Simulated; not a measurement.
## Cost against accuracy in the optics of BaSO (model structure)

Aim: to see which settings the spectrum of BaSO (model structure) depends on, and what each costs. The structure is a model built here, which may or may not match a known phase. It was built so: 1 of the 2 O atoms of the cell replaced by S in the I4/mmm structure of BaO2.

Main program and level: unnamed code; DFT, PBE, plane-wave PAW, default files, scalar-relativistic, independent-particle optical response without local fields.

This is a report of a sequence of runs, with most program output left out.

**1. Starting point**

The structure is tetragonal, space group I4mm (No. 107). Conventional cell: a = 4.186 Å, b = 4.186 Å, c = 7.464 Å, α = 90.00°, β = 90.00°, γ = 90.00°. Ba has 5 O at 2.92 to 3.07 Å and 5 S at 2.92 to 3.07 Å nearest. Nearest to S lie 1 O at 1.63 Å. O has 1 S at 1.63 Å and 5 Ba at 2.92 to 3.07 Å nearest. 1 of the 2 O atoms of the cell replaced by S in the I4/mmm structure of BaO2. Farther neighbours and most contacts between anions are not listed.

As a file:

```cif
data_structure
_symmetry_space_group_name_H-M 'I4mm'
_symmetry_Int_Tables_number 107
_cell_length_a 4.1861
_cell_length_b 4.1861
_cell_length_c 7.4643
_cell_angle_alpha 90.000
_cell_angle_beta 90.000
_cell_angle_gamma 90.000
_cell_volume 130.80
loop_
_atom_site_label
_atom_site_type_symbol
_atom_site_symmetry_multiplicity
_atom_site_Wyckoff_symbol
_atom_site_fract_x
_atom_site_fract_y
_atom_site_fract_z
_atom_site_occupancy
Ba1 Ba 2 a 0.00000 0.00000 0.00000 1
S1 S 2 a 0.50000 0.50000 0.10930 1
O1 O 2 a 0.00000 0.00000 0.39070 1
```

**2. Relaxation**

Spectra hang on bond lengths, so the cell is first brought to its minimum.

This step: DFT, PBE, plane-wave PAW, default files, scalar-relativistic, relaxation.

Contents of input.yaml:

```yaml
crystal:
  lattice:
    - [-2.09307112, 2.09307112, 3.73213697]
    - [2.09307112, -2.09307112, 3.73213697]
    - [2.09307112, 2.09307112, -3.73213697]
  atoms:
    - { symbol: Ba, position: [0.0, 0.0, 0.0] }
    - { symbol: S, position: [0.6093, 0.6093, 0.0] }
    - { symbol: O, position: [0.3907, 0.3907, 0.0] }
kpoints:
  mp_grid: { grid: [8, 8, 8] }
scf:
  occupations: { method: fermi_dirac, width: 0.05 }
hamiltonian:
  xc: pbe
  pseudopotentials: { kind: paw }
output:
  forces: true
  stress: true
relax:
  f_tol: 0.02
  max_steps: 50
  cell: {}
```

Command:

```console
dft run input.yaml --threads 2 --pin off --max-ram 5120MiB --backend cpu --events-out ev --progress --plain --runs-dir out
```

Run time: 42 s. Hardware: 2 threads of Arm Neoverse V2, shared host; peak memory 0.43 GiB; 83 s of CPU time.

Step by step:

```
step  energy less that of the first step (eV)  largest force component (eV/Å)  pressure (GPa)  volume (Å³)
   1                                   0.0000                          1.3500            4.06        65.40
   2                                  -0.0450                          1.0652           -0.26        71.26
   3                                  -0.0930                          0.4878            0.05        70.32
   4                                  -0.0112                          1.1586            3.19        70.21
   5                                  -0.1055                          0.2037           -0.24        70.70
   6                                  -0.1138                          0.1215           -0.11        71.12
   7                                  -0.1152                          0.0085            0.02        71.29
   8                                  -0.1152                          0.0006            0.01        71.28
  9*                                  -0.1295                          0.0019            0.30        71.28
  10                                  -0.1277                          0.0382           -0.36        72.83
  11                                  -0.1295                          0.0052            0.00        72.18
 12*                                  -0.1306                          0.0051            0.00        72.18
```

Relaxation steps marked * repeat the geometry before them on a plane-wave basis chosen anew for their cell, so energy and pressure can jump there. Relaxation step 4 was tried and not accepted.

Forces are held to the 8 operations that the run works with; a distortion that breaks them can't arise in this run.

```
conventional cell, symmetrised  before  after   change
                         a (Å)   4.186  4.409   +5.3 %
                         b (Å)   4.186  4.409   +5.3 %
                         c (Å)   7.464  7.425   -0.5 %
              volume (Å³/atom)   21.80  24.06  +10.4 %
```

The atoms that moved most (Å, as changes of fractional coordinates times the final cell):

```
atom     dx     dy      dz  length
 Ba1  0.000  0.000   0.246   0.246
  O3  0.000  0.000  -0.153   0.153
  S2  0.000  0.000  -0.092   0.092
```

Final coordinates:

```xyz
3
Lattice="-2.2047 2.2047 3.7126 2.2047 -2.2047 3.7126 2.2047 2.2047 -3.7126" Properties=species:S:1:pos:R:3 pbc="T T T"
Ba    0.0000    0.0000    0.2459
S     0.0000    0.0000    4.4317
O     0.0000    0.0000    2.7476
```

The relaxation ends with a largest force component of 0.0051 eV/Å and a pressure of 0.00 GPa.

**3. Spectrum**

The spectrum is a sum over vertical transitions between filled and empty bands at the fixed density, so many empty bands are needed.

This step: DFT, PBE, plane-wave PAW, default files, scalar-relativistic, independent-particle optical response without local fields.

Contents of input.yaml:

```yaml
crystal:
  lattice:
    - [-2.2046649758, 2.2046649758, 3.7126281577]
    - [2.2046649758, -2.2046649758, 3.7126281577]
    - [2.2046649758, 2.2046649758, -3.7126281577]
  atoms:
    - { symbol: Ba, position: [0.033115724, 0.033115724, 0.0] }
    - { symbol: S, position: [0.5968449244, 0.5968449244, 0.0] }
    - { symbol: O, position: [0.3700393516, 0.3700393516, 0.0] }
kpoints:
  mp_grid: { grid: [7, 7, 7] }
scf:
  occupations: { method: fixed }
hamiltonian:
  xc: pbe
  pseudopotentials: { kind: paw }
output:
  optics:
    e_range: [0, 30]
    de: 0.05
    sigma: 0.1
    nscf_kmesh: { grid: [10, 10, 10] }
    bands: auto
```

Wall time 81 s (2 threads); peak memory 1.5 GiB.

Numbers from this step:

```
electronic dielectric constant ε∞, mean over x, y and z (by symmetry where fewer were run)                                                          : 4.823
absorption onset, first axis (α over 10⁴ cm⁻¹, or the direct gap if that lies higher)                                                               : 1.381 eV
main peak of Im epsilon, first axis                                                                                                                 : 5.490 eV
centre of weight of the strongest loss peak in the window                                                                                           : 23.71 eV
photocurrent from vertical transitions in a film 500 nm thick on a perfect mirror (two passes), AM1.5G, no front reflection, all carriers collected : 31.48 mA/cm²
least direct gap on the mesh                                                                                                                        : 1.274 eV
bands summed                                                                                                                                        : 62
spectra valid up to                                                                                                                                 : 34.31 eV
program's estimate of the k-sum error in Im epsilon                                                                                                 : 0.72 %
electrons in the f-sum                                                                                                                              : 18.51
```

The Im ε has structure finer than the step of the table below, so its rows give means over 1 eV, whole bins alone (the curve runs from 0 to 30 eV). Peaks (eV: height): E ∥ x or y 2.8: 1.94, 5.5: 7.74, 8.2: 3.61, 17.9: 3.47; E ∥ z 5.2: 12.1, 5.7: 8.89, 6.8: 17.8, 17.3: 4.18.

The Im ε by photon energy; means over each step:

```
photon energy (eV)  E ∥ x or y   E ∥ z
                 1      0.0785  6.6e-4
                 2       0.669   0.113
                 3        1.54    1.22
                 4       0.993   0.278
                 5        5.77    4.72
                 6        6.15    5.68
                 7        2.16    11.0
                 8        2.64    4.40
                 9        2.92    2.74
                10        2.40    1.98
                11        1.21    1.32
                12        1.29    1.55
                13        1.12    2.16
                14        1.15    1.75
                15        2.10    2.04
                16        1.93   0.717
                17        2.79    2.44
                18        3.02    2.78
                19        1.66   0.794
                20       0.963   0.950
                21       0.719   0.712
                22       0.473   0.549
                23       0.430   0.435
                24       0.292   0.259
                25       0.243   0.220
                26       0.190   0.189
                27       0.171   0.131
                28       0.154   0.123
                29       0.178   0.116
```

**4. Functional r2SCAN**

Against step 3, at the same geometry, the functional and the cutoff change.

One rung up from the GGA: a meta-GGA.

This step: DFT, r2SCAN, plane-wave PAW, default files, scalar-relativistic, independent-particle optical response without local fields.

Changes to input.yaml since step 3:

```diff
@@ -14,3 +14,3 @@
 hamiltonian:
-  xc: pbe
+  xc: r2scan
   pseudopotentials: { kind: paw }
```

Total energies of two functionals don't compare. The cutoff isn't typed and follows the default for these files.

It took 2.3 min on 2 threads; peak memory 1.8 GiB; 4.5 min of CPU time.

Read-outs, printed or worked out from the files:

- electronic dielectric constant ε∞, mean over x, y and z (by symmetry where fewer were run): 4.339
- absorption onset, first axis (α over 10⁴ cm⁻¹, or the direct gap if that lies higher): 1.669 eV
- main peak of Im epsilon, first axis: 5.958 eV
- centre of weight of the strongest loss peak in the window: 24.60 eV
- photocurrent from vertical transitions in a film 500 nm thick on a perfect mirror (two passes), AM1.5G, no front reflection, all carriers collected: 22.17 mA/cm²
- least direct gap on the mesh: 1.564 eV
- spectra valid up to: 35.90 eV
- program's estimate of the k-sum error in Im epsilon: 0.62 %
- electrons in the f-sum: 19.43

The runs together, line E ∥ x or y. Table of Im ε, E ∥ x or y by photon energy; read off at these points:

```
photon energy (eV)  base run  functional r2SCAN
               1.0         0                  0
               2.0     0.676              0.396
               3.0      1.59               1.09
               4.0     0.895               1.13
               5.0      6.79               1.14
               5.5      7.74               6.03
               6.0      6.56               6.84
               7.0      1.97               3.81
               8.0      2.93               1.28
               8.2      3.55               1.18
               9.0      2.81               3.24
              10.0      2.53               2.56
              11.0      1.22               1.55
              12.0      1.22               1.19
              13.0      1.05               1.18
              14.0      1.10               1.02
              15.0      2.17               1.39
              16.0      1.71               2.19
              16.8      2.97               1.65
              17.0      2.52               1.74
              18.0      3.44               2.13
              19.0      1.73               3.01
              20.0     0.761               1.71
              21.0     0.804              0.770
              22.0     0.503              0.667
              23.0     0.480              0.433
              24.0     0.308              0.461
              25.0     0.281              0.288
              26.0     0.186              0.286
              27.0     0.166              0.195
              28.0     0.150              0.165
              29.0     0.172              0.157
              30.0     0.178              0.171
```

ε∞ goes from 4.82 to 4.34, the least direct gap goes from 1.27 to 1.56 eV, the onset goes from 1.38 to 1.67 eV and the main peak goes from 5.49 to 5.96 eV, at 1.7 times the base run's time.

**5. Hybrid HSE06**

With a share of exact exchange the empty bands move up; the electron-hole attraction is still left out at this level.

This step: DFT, HSE06, plane-wave PAW, default files, scalar-relativistic, independent-particle optical response without local fields.

Changes to input.yaml since step 4:

```diff
@@ -10,7 +10,8 @@
 kpoints:
-  mp_grid: { grid: [7, 7, 7] }
+  mp_grid: { grid: [5, 5, 5] }
 scf:
   occupations: { method: fixed }
+  n_extra_bands: 14
 hamiltonian:
-  xc: r2scan
+  xc: hse06
   pseudopotentials: { kind: paw }
@@ -18,6 +19,6 @@
   optics:
-    e_range: [0, 30]
+    e_range: [0, 15]
     de: 0.05
-    sigma: 0.1
-    nscf_kmesh: { grid: [10, 10, 10] }
-    bands: auto
+    sigma: 0.2
+    nscf_kmesh: { grid: [7, 7, 7] }
+    bands: scf
```

Run time: 20 min. Hardware: 2 threads; peak memory 1.9 GiB.

The run was cut off at the time limit after its SCF cycle had converged; no result of it is taken.

**6. Functional LDA**

Another local or semilocal functional on the same cell shows how much of the result is the choice of functional.

This step: DFT, LDA, plane-wave PAW, default files, scalar-relativistic, independent-particle optical response without local fields.

Changes to input.yaml since step 5:

```diff
@@ -10,8 +10,7 @@
 kpoints:
-  mp_grid: { grid: [5, 5, 5] }
+  mp_grid: { grid: [7, 7, 7] }
 scf:
   occupations: { method: fixed }
-  n_extra_bands: 14
 hamiltonian:
-  xc: hse06
+  xc: lda
   pseudopotentials: { kind: paw }
@@ -19,6 +18,6 @@
   optics:
-    e_range: [0, 15]
+    e_range: [0, 30]
     de: 0.05
-    sigma: 0.2
-    nscf_kmesh: { grid: [7, 7, 7] }
-    bands: scf
+    sigma: 0.1
+    nscf_kmesh: { grid: [10, 10, 10] }
+    bands: auto
```

Wall time 77 s (2 threads); peak memory 1.5 GiB.

This step gave:

```
electronic dielectric constant ε∞, mean over x, y and z (by symmetry where fewer were run)                                                          : 5.119
absorption onset, first axis (α over 10⁴ cm⁻¹, or the direct gap if that lies higher)                                                               : 1.142 eV
main peak of Im epsilon, first axis                                                                                                                 : 5.536 eV
centre of weight of the strongest loss peak in the window                                                                                           : 23.55 eV
photocurrent from vertical transitions in a film 500 nm thick on a perfect mirror (two passes), AM1.5G, no front reflection, all carriers collected : 40.07 mA/cm²
least direct gap on the mesh                                                                                                                        : 1.046 eV
spectra valid up to                                                                                                                                 : 34.09 eV
program's estimate of the k-sum error in Im epsilon                                                                                                 : 0.61 %
electrons in the f-sum                                                                                                                              : 18.48
```

The Im ε, E ∥ x or y has structure finer than the step of the table below, so its rows give means over 1 eV, whole bins alone (the curve runs from 0 to 30 eV). Peaks (eV: height): base run 2.8: 1.94, 5.5: 7.74, 8.2: 3.61, 17.9: 3.47; functional LDA 2.6: 2.18, 5.5: 8.00, 8.2: 3.56, 17.9: 3.47.

The runs together, line E ∥ x or y. The Im ε, E ∥ x or y by photon energy; means over each step:

```
photon energy (eV)  base run  functional LDA
                 1    0.0785           0.233
                 2     0.669           0.914
                 3      1.54            1.74
                 4     0.993            1.20
                 5      5.77            6.58
                 6      6.15            6.06
                 7      2.16            2.09
                 8      2.64            2.85
                 9      2.92            2.96
                10      2.40            2.25
                11      1.21            1.23
                12      1.29            1.31
                13      1.12            1.12
                14      1.15            1.37
                15      2.10            2.07
                16      1.93            2.08
                17      2.79            2.69
                18      3.02            2.75
                19      1.66            1.60
                20     0.963           0.907
                21     0.719           0.689
                22     0.473           0.447
                23     0.430           0.431
                24     0.292           0.264
                25     0.243           0.237
                26     0.190           0.194
                27     0.171           0.167
                28     0.154           0.156
                29     0.178           0.180
```

ε∞ goes from 4.82 to 5.12, the least direct gap goes from 1.27 to 1.05 eV, the onset goes from 1.38 to 1.14 eV and the main peak goes from 5.49 to 5.54 eV, at about the same cost.

**7. Functional PBEsol**

The cell stays as it is, so only the potential changes with the functional.

This step: DFT, PBEsol, plane-wave PAW, default files, scalar-relativistic, independent-particle optical response without local fields.

Changes to input.yaml since step 6:

```diff
@@ -14,3 +14,3 @@
 hamiltonian:
-  xc: lda
+  xc: pbesol
   pseudopotentials: { kind: paw }
```

The job ended after 79 s (2 threads; peak memory 1.5 GiB).

Numbers from this step:

* electronic dielectric constant ε∞, mean over x, y and z (by symmetry where fewer were run): 5.008
* absorption onset, first axis (α over 10⁴ cm⁻¹, or the direct gap if that lies higher): 1.230 eV
* main peak of Im epsilon, first axis: 5.574 eV
* centre of weight of the strongest loss peak in the window: 23.62 eV
* photocurrent from vertical transitions in a film 500 nm thick on a perfect mirror (two passes), AM1.5G, no front reflection, all carriers collected: 37.14 mA/cm²
* least direct gap on the mesh: 1.130 eV
* spectra valid up to: 34.19 eV
* program's estimate of the k-sum error in Im epsilon: 0.66 %
* electrons in the f-sum: 18.51

The Im ε, E ∥ x or y has structure finer than the step of the table below, so its rows give means over 1 eV, whole bins alone (the curve runs from 0 to 30 eV). Peaks (eV: height): base run 2.8: 1.94, 5.5: 7.74, 8.2: 3.61, 17.9: 3.47; functional PBEsol 2.7: 2.09, 4.8: 7.37, 5.5: 7.80, 8.2: 3.59, 17.9: 3.46.

The runs together, line E ∥ x or y. Im ε, E ∥ x or y against photon energy; means over each step:

```
photon energy (eV)  base run  functional PBEsol
                 1    0.0785              0.168
                 2     0.669              0.808
                 3      1.54               1.68
                 4     0.993               1.10
                 5      5.77               6.30
                 6      6.15               6.11
                 7      2.16               2.12
                 8      2.64               2.77
                 9      2.92               2.95
                10      2.40               2.33
                11      1.21               1.22
                12      1.29               1.29
                13      1.12               1.13
                14      1.15               1.29
                15      2.10               2.06
                16      1.93               2.03
                17      2.79               2.72
                18      3.02               2.85
                19      1.66               1.62
                20     0.963              0.933
                21     0.719              0.705
                22     0.473              0.460
                23     0.430              0.434
                24     0.292              0.276
                25     0.243              0.240
                26     0.190              0.192
                27     0.171              0.170
                28     0.154              0.154
                29     0.178              0.181
```

ε∞ goes from 4.82 to 5.01, the least direct gap goes from 1.27 to 1.13 eV, the onset goes from 1.38 to 1.23 eV and the main peak goes from 5.49 to 5.57 eV, at about the same cost.

[end of part 1 of 2]

[Logs are printed without paths, hosts, clocks, repeated set-up lines and the standing remarks that a program may print on its own settings, such as how far it seeks lower states.]

[Hosts, paths, dates, database ids (printed as entryN), source tags and the programs' standing remarks are cut or masked in the printed files.]
